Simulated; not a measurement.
# Static equation of state of CuH5C4N2OF2 (P2_1/c) (120 atoms)

The cell holds 120 atoms: 8 Cu, 40 H, 32 C, 16 N, 8 O and 16 F. Cell: a = 16.221 Å, b = 7.558 Å, c = 10.426 Å, α = 90.0°, β = 116.5°, γ = 90.0°. It derives from CuH5C4N2OF2 (P2_1/c), repeated 2×1×1. The starting structure: CuH5C4N2OF2, space group P2_1/c, structure from the Crystallography Open Database, 2 x 1 x 1 conventional cells; every coordinate displaced by a Gaussian of 0.02 Å; bonds to H set to neutron lengths (C-H 1.089, N-H 1.015, O-H 0.983, B-H 1.19 Å) where the listed ones are shorter.

Calculated with an electronic-structure code: Kohn-Sham DFT, PBE+D4, PAW (set soft_2), plane waves; cutoff 420 eV, k-mesh 1×2×2, fermi-dirac smearing of 0.025 eV. Cell and atoms were relaxed first, to V0 = 9.5340 Å³ an atom at a residual P0 = 0.002 GPa. The cell was then scaled evenly, and the atoms were relaxed at each volume.

| volume (Å³/atom) | pressure (GPa) |
| --- | --- |
| 8.5806 | ? |
| 8.9620 | 1.622 |
| 9.2480 | 0.7127 |
| 9.8200 | -0.5356 |
| 10.106 | -0.8558 |

**Question.** Fit the third-order Birch–Murnaghan equation to the rows given and extrapolate to the withheld row.

**Working.**

Take the Eulerian strain f = ½[(V0/V)^(2/3) − 1] and the normalised pressure F = (P − P0) / [3f(1 + 2f)^(5/2)]. The third-order Birch–Murnaghan equation is then the line F = B0 + (3/2)B0(B′ − 4) f, so u = f and v = F.

| u = f | v = F (GPa) |
| --- | --- |
| 0.0210564 | 23.1352 |
| 0.0102572 | 21.9460 |
| -0.00975648 | 19.3041 |
| -0.0190508 | 16.5436 |

With n = 4: mean u = 6.2657e-4, mean v = 20.2322, Σ(u − ū)² = 0.0010051, Σ(u − ū)(v − v̄) = 0.15803. Slope b = 0.15803 / 0.0010051 = 157.23; intercept a = v̄ − b ū = 20.134.

So B0 = a = 20.1 GPa and B′ = 4 + 2b/(3a) = 9.21. At the withheld volume f = 0.03638, F = a + b f = 25.85 GPa, and P = P0 + 3f(1 + 2f)^(5/2) F.

Prediction at 8.5806: 3.366 GPa. The run gave 3.239 GPa, so the fit is high by 0.13 GPa (3.9 % of the value).

The series isn't one smooth equation of state: even a line fitted to all rows, the withheld one included, misses F by up to 4.6 %. B0 and B′ are then only the numbers of this fit, not moduli of the material. Among the rows given, the largest miss of the fit is at 10.106, by 0.031 GPa (0.75 % of the range of the table).

Limits: Static cells at zero temperature; the cell shape is held. The program notes that the SCF threshold of these relaxations is loose for the stress. The main run has no spin polarisation, so moments on Cu can't form in it, and no Hubbard term.

Wall times in the study that this comes from, which may hold more runs than are used here (PBE+D4, CuH5C4N2OF2, 120 atoms, k-mesh 1×2×2, cutoff 420 eV), all on 4 threads of Arm Neoverse V2, shared host:

| run | runs | wall time |
| --- | --- | --- |
| SCF and DOS | 1 | 1.9 min |
| relaxation of atoms | 5 | 5.1 to 9.2 min each |

[Hosts, paths, dates, database ids (printed as entryN), source tags and the programs' standing remarks are cut or masked in the printed files.]
